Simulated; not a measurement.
# Lattice dynamics of Au (Fm-3m, 1 atom in the cell), part 2 of 2

Task: relax Au (Fm-3m, 1 atom in the cell), then find its harmonic phonons.

DFT PBEsol, scalar-relativistic, plane waves, PAW.

So far. Step 3 (Tight relaxation): The forces vanish by symmetry and the pressure is -0.009 GPa, within the tolerances set. The cell now holds 17.02 Å³/atom. The relaxed cell has a = 4.083 Å (conventional setting).

The database entry behind the starting cell differs from later determinations by our own check (0.1 to 0.3 % short, probably kX units), so it need not match the best structure at ambient conditions.

## 4. Response at finite wavevector

Stability and thermal properties need the whole zone. Linear response on a 4×4×4 q mesh gives force constants as far as a supercell of that size would.

Input file input.yaml:

```yaml
crystal:
  lattice:
    - [0.0, 2.0414700122, 2.0414700122]
    - [2.0414700122, 0.0, 2.0414700122]
    - [2.0414700122, 2.0414700122, 0.0]
  atoms:
    - { symbol: Au, position: [0.0, 0.0, 0.0] }
kpoints:
  mp_grid: { grid: [24, 24, 24] }
hamiltonian:
  xc: pbesol
scf:
  occupations: { method: methfessel_paxton, width: 0.2 }
output:
  eigenvalues: true
phonons:
  method: dfpt
  qmesh: [4, 4, 4]
  temperatures: { t_max: 1000, t_step: 50 }
  qpath:
    path:
      - [[0.0, 0.0, 0.0], [0.5, 0.0, 0.5], [0.625, 0.25, 0.625]]
      - [[0.375, 0.375, 0.75], [0.0, 0.0, 0.0], [0.5, 0.5, 0.5], [0.5, 0.25, 0.75], [0.5, 0.0, 0.5]]
    npoints: 10
```

On the command line:

```console
$ dft run input.yaml --threads 4 --pin off --max-ram 7168MiB --backend cpu --events-out ev --progress --plain --runs-dir out
```

Numbers of over 12 decimals in the logs are rounded to 6 here.

Log:

```text
[...]
Crystal: 1 atoms, lattice volume = 17.016 Å³
Basis set: ecut = 420 eV, 331 PW (Γ), exchange–correlation on 40×40×40 points (8 copies of the dense FFT grid, shifted against one another)
Bands: 14, of which v1, the nominal top of the filled ones, is band 10 counted from 1 (9 counted from 0)
Symmetry: 48 space group operations
k-points: 413 of 13824
[...]
SCF iter   1: F=—  HF=-13007.101823 eV  |F-HF|=—  |Δ(HF+E_count)|=         —  Δρ=6.24e-3  dr2=6.13e-3  ethr=1.77e-3  ⟨swp⟩=4.1  Hψ=27444  notcnv=0
[...]
SCF iter   7: F=-13007.100120 eV  HF=-13007.100120 eV  |F-HF|=7.28e-12  |Δ(HF+E_count)|=  1.64e-11  S|Δr|=    0.00e0  Δρ=4.41e-8  dr2=2.40e-13  ethr=1.00e-12  ⟨swp⟩=6.0  Hψ=23253  notcnv=0
SCF 1 converged in 7 iterations: F = -13007.100120 eV  dr2 = 2.40e-13
[...]
NSCF: frozen V_eff on 413 k-points
[...]
DFPT response loops at q = (0, 0, 0) (fractional): preconditioner auto → Kerker (q_TF=auto, 2.779 Å⁻¹) (partly filled bands, converged f_vac=0.000); β = 1.00, the filter's whole step (`scf.mixing.beta` (0.50) is not read by the response loops under this deck's `scf.mixing.preconditioner`; to damp them name `kerker` or `kerker_dos`, under which they read `scf.mixing.beta`, and type it under 1.00, their step now; both keys bind the ground state too); Broyden in place of MSR1
[...]
phonons.qmesh, q = [0.0000, 0.2500, -0.5000]: its response loops start from zero, take more passes and end by a threshold: the memory limit or budget leaves too little room for the subspace of the ground state's own states beside the solves, or none could be made (phonons.method)
[...]
SCF converged after 7 iterations
[...]
Free energy (F): -13007.100120 eV
[...]
Internal energy: -13007.100211 eV  (E = F + TS)
E sigma→0 (E₀):  -13007.100143 eV
Entropy (-TS):   0.000090 eV (0.090 meV/atom)
Fermi energy:    20.475320 eV
[...]
--- Band table (eV; the first three rows and the last of 413) ---
  k-point 0: bands = [... 6 lower, 15.8025, 15.8025, 17.3422, 17.3422, 34.9041, 38.9101, 38.9101, 38.9101]
  k-point 1: bands = [... 6 lower, 15.8241, 15.8241, 17.3320, 17.3320, 34.9782, 38.4901, 38.9835, 38.9835]
  k-point 2: bands = [... 6 lower, 15.8843, 15.8843, 17.3067, 17.3067, 35.1778, 37.5100, 39.1970, 39.1970]
  k-point 412: bands = [... 6 lower, 15.3201, 17.1803, 18.8804, 25.1907, 26.7565, 26.7565, 29.8953, 42.9712]
--- Phonons (Γ-DFPT): 1 representative perturbation + reference (Σ response iterations 3) ---
  ASR residual: 6.281e-5 → 0.000e0 eV/Å²; symmetrization residual: 2.221e-12 eV/Å²
  ASR residual per site (eV/Å²): 6.28e-5
  Γ frequencies (cm⁻¹): 0.00 0.00 0.00
--- Phonons (arbitrary-q DFPT): 8 irreducible q on the 4×4×4 mesh ---
  q = [0.0000, 0.0000, 0.0000] (star 1, of the zone-centre solve; hermiticity 7.71e-9, symmetrization 3.49e-8): -0.00 -0.00 0.00
  q = [0.0000, 0.0000, 0.2500] (star 8, 1 solved perturbation on 7200 of 13824 k-point pairs; hermiticity 3.16e-8, symmetrization 1.58e-8): 37.57 37.57 105.59
[...]
q = [0.0000, 0.2500, 0.2500] (star 6, 2 solved perturbations in 5784 linear systems a pass and spin channel, the states on 3756 of 13824 k-point pairs; hermiticity 2.26e-8, symmetrization 1.25e-8): 55.57 55.57 109.96
[...]
sum rule: each row above includes the acoustic sum rule's correction from the zone centre's row sums; it moved no ω² by more than (0.29 cm⁻¹)²
  mesh force constants: q→R imaginary residual 0.00e0; ASR residual 6.281e-5 → 0.000e0 eV/Å²; symmetrization residual 4.441e-15 eV/Å²
  interpolated dispersion: 62 rows × 3 modes
  density of states and harmonic sums: on the 28×28×28 q-mesh, interpolated from the force constants of a 4×4×4 supercell (no non-analytic term)
  largest difference from the sums on the solved wave vectors: F 1.43e-2 eV, S 1.83e-5 and C_V 4.06e-6 eV/K
  zero-point energy: 0.016613 eV/cell   skipped modes (ω ≤ 0): 3   left out of the sums: 4.56e-5 of the cell's modes: C_V's classical limit lies that fraction below 3 k_B per atom; for a crystal, a wire or a layer, F and S can be off by more, and a phonons.interpolated_qmesh denser along its periods is the remedy for the sampling
```

Run time: 4.8 min. Hardware: 4 threads of Arm Neoverse V2, shared host; peak memory 4.8 GiB; 18 min of CPU time.

This step gave:

```
sum-rule residual before enforcement                    : 6.28e-5 eV/Å²
lowest frequency on the path                            : 0 cm⁻¹
highest frequency on the path or at a solved wavevector : 152.3 cm⁻¹
mean frequency                                          : 89.3 cm⁻¹
Debye temperature (second moment)                       : 177 K
logarithmic mean frequency                              : 82.3 cm⁻¹
lowest mode on the q mesh (acoustic modes at Γ apart)   : 37.57 cm⁻¹
zero-point energy per atom                              : 16.61 meV
heat capacity at 300 K                                  : 24.51 J/(mol atoms K)
vibrational entropy at 300 K                            : 48.35 J/(mol atoms K)
```

Frequencies (cm⁻¹) solved at each irreducible wavevector; negative means imaginary. Frequencies by wavevector, by row:

```tsv
q in reciprocal lattice units	star	mode 1	mode 2	mode 3
0 0 0	1	0	0	0
0 0 0.25	8	37.6	37.6	105.6
0 0 -0.5	4	58.7	58.7	152.3
0 0.25 0.25	6	55.6	55.6	110
0 0.25 -0.5	24	70.6	87.6	138.1
0 0.25 -0.25	12	55.3	86.7	128.8
0 -0.5 -0.5	3	86.2	86.2	149.2
0.25 -0.5 -0.25	6	84.3	118	118
```

Interpolated from a 4×4×4 q mesh. Phonon branches along the path, in cm⁻¹:

```tsv
point	branch 1	branch 2	branch 3
Γ	0	0	0
halfway	56	56	110
X	86	86	149
halfway	83	93	145
U	76	108	131
jump to K	76	108	131
halfway	42	62	116
Γ	0	0	0
halfway	38	38	106
L	59	59	152
halfway	67	90	139
W	84	118	118
halfway	85	95	140
X	86	86	149
```

The phonon branches as a text plot (rows in cm⁻¹):

```
    149 |           ***                         *****          **
    143 |         **   **                      *     *        *
    136 |        *       *                    *       **     *
    130 |                 *  **                         *   *
    124 |       *           *  *             *             *
    117 |                  *    *                        **
    111 |      *          *                                *
    105 |                *  *               *           *   *
     98 |               *        *                     *     *
     92 |    **        *     **                       *       *
     86 |           ****                   *             ********
     79 |         **    ***    *  **                 *
     73 |   *    *         *                        *  **
     67 |       *           *             *        * **
     60 |                    ** *               *****
     54 |      *                    *          *
     48 |  * **                * *       *    *
     41 |                       *            *
     35 |   *                    ***        *
     29 |                            *     *
     22 | **                      ***   * *
     16 |                           *    *
     10 | *                          *  *
      3 |*                            **
         Γ           X  U|K            Γ         L        W     X
```

Tetrahedra on a 28×28×28 mesh, mean over bins of 2 cm-1. Interpolated from a 4×4×4 q mesh. Table of phonon density of states by wavenumber; read off at these points:

wavenumber (cm⁻¹), phonon density of states (1/cm⁻¹/cell) and a bar:
```
      5.0     0.0001 
     10.0     0.0008 
     15.0     0.0017 #
     20.0     0.0030 ##
     25.0     0.0046 ###
     30.0     0.0065 ####
     35.0     0.0088 #####
     40.0     0.0117 #######
     45.0     0.0154 #########
     50.0     0.0203 ############
     55.0     0.0280 #################
     60.0     0.0434 ###########################
     61.0     0.0439 ###########################
     65.0     0.0423 ##########################
     70.0     0.0406 #########################
     75.0     0.0392 ########################
     80.0     0.0380 #######################
     85.0     0.0287 ##################
     90.0     0.0204 ############
     95.0     0.0191 ############
    100.0     0.0178 ###########
    105.0     0.0162 ##########
    110.0     0.0141 #########
    115.0     0.0112 #######
    120.0     0.0091 ######
    125.0     0.0203 ############
    130.0     0.0381 #######################
    135.0     0.0467 #############################
    137.0     0.0489 ##############################
    140.0     0.0316 ###################
    145.0     0.0169 ##########
    150.0     0.0053 ###
```

Second derivatives of the energy by pair, one row for each kind of neighbour of each atom listed. Each entry sums the pair over the periodic images of the supercell that the q mesh stands for, and in a polar crystal it holds the long-range dipole part too. Force constants by pair, by row:

```tsv
atom	neighbour	distance (Å)	third of the trace (eV/Å²)	along the pair's line (eV/Å²)
Au1	itself	0	6.602	–
Au1	Au	2.887	-0.5337	-2.218
Au1	Au	4.083	-0.0426	-0.2479
Au1	Au	5.001	-0.0141	-0.0402
Au1	Au	5.774	0.063	0.196
Au1	Au	6.456	0.0019	0.0026
Au1	Au	7.072	-0.0092	-0.0092
```

Harmonic thermodynamic functions per atom, from the density of states. Interpolated from a 4×4×4 q mesh. Thermodynamic functions, by row:

```tsv
T (K)	F_vib (meV/atom)	S (J/mol-atom/K)	C_V (J/mol-atom/K)
0	16.61	0	0
50	14.89	9.665	14.93
100	6.35	22.57	21.5
200	-26.1	38.5	24
300	-71.43	48.35	24.51
400	-125.4	55.43	24.7
500	-185.8	60.95	24.79
600	-251.4	65.48	24.83
700	-321.3	69.31	24.86
800	-394.9	72.63	24.88
900	-471.7	75.56	24.89
1000	-551.4	78.18	24.9
```

Harmonic mean-square displacement, third of the trace. Interpolated from a 4×4×4 q mesh. Mean square displacements, by row:

```tsv
T (K)	Au1 U_eq (Å²)
0	0.00116
100	0.00313
300	0.00886
600	0.01762
```

Symmetry leaves 8 wavevectors to solve. The lowest mode among them, the acoustic zeros apart, lies at q = (0, 0, 0.25) and is real, 37.6 cm⁻¹.

## 5. What came out

```json
{
 "space group after relaxation (within 0.01 Å)": "Fm-3m",
 "volume per atom": "17.0 Å³",
 "electronic character": "no gap on this mesh",
 "lowest mode on the q mesh (acoustic modes at Γ apart)": "37.6 cm⁻¹",
 "highest frequency on the path or at a solved wavevector": "152 cm⁻¹",
 "zero-point energy per atom": "16.6 meV",
 "heat capacity at 300 K": "24.5 J/(mol atoms K)",
 "vibrational entropy at 300 K": "48.4 J/(mol atoms K)",
 "Debye temperature (second moment)": "177 K",
 "imaginary modes on the 4×4×4 q mesh": "none"
}
```

In words: The structure is a minimum as far as tested: no mode is imaginary at the 8 irreducible wavevectors of the 4×4×4 mesh, and the softest away from the acoustic zeros lies at 38 cm⁻¹. With no gap, or one that is small against the smearing, the frequencies hang on the k mesh and the smearing, most of all near Kohn anomalies. Spin-orbit coupling is left out, which can matter for the heavy elements here. These are harmonic frequencies at zero temperature: anharmonic shifts, linewidths and thermal expansion are left out.

[Logs are printed without paths, hosts, clocks, repeated set-up lines and the standing remarks that a program may print on its own settings, such as how far it seeks lower states.]

[Hosts, paths, dates, database ids (printed as entryN), source tags and the programs' standing remarks are cut or masked in the printed files.]
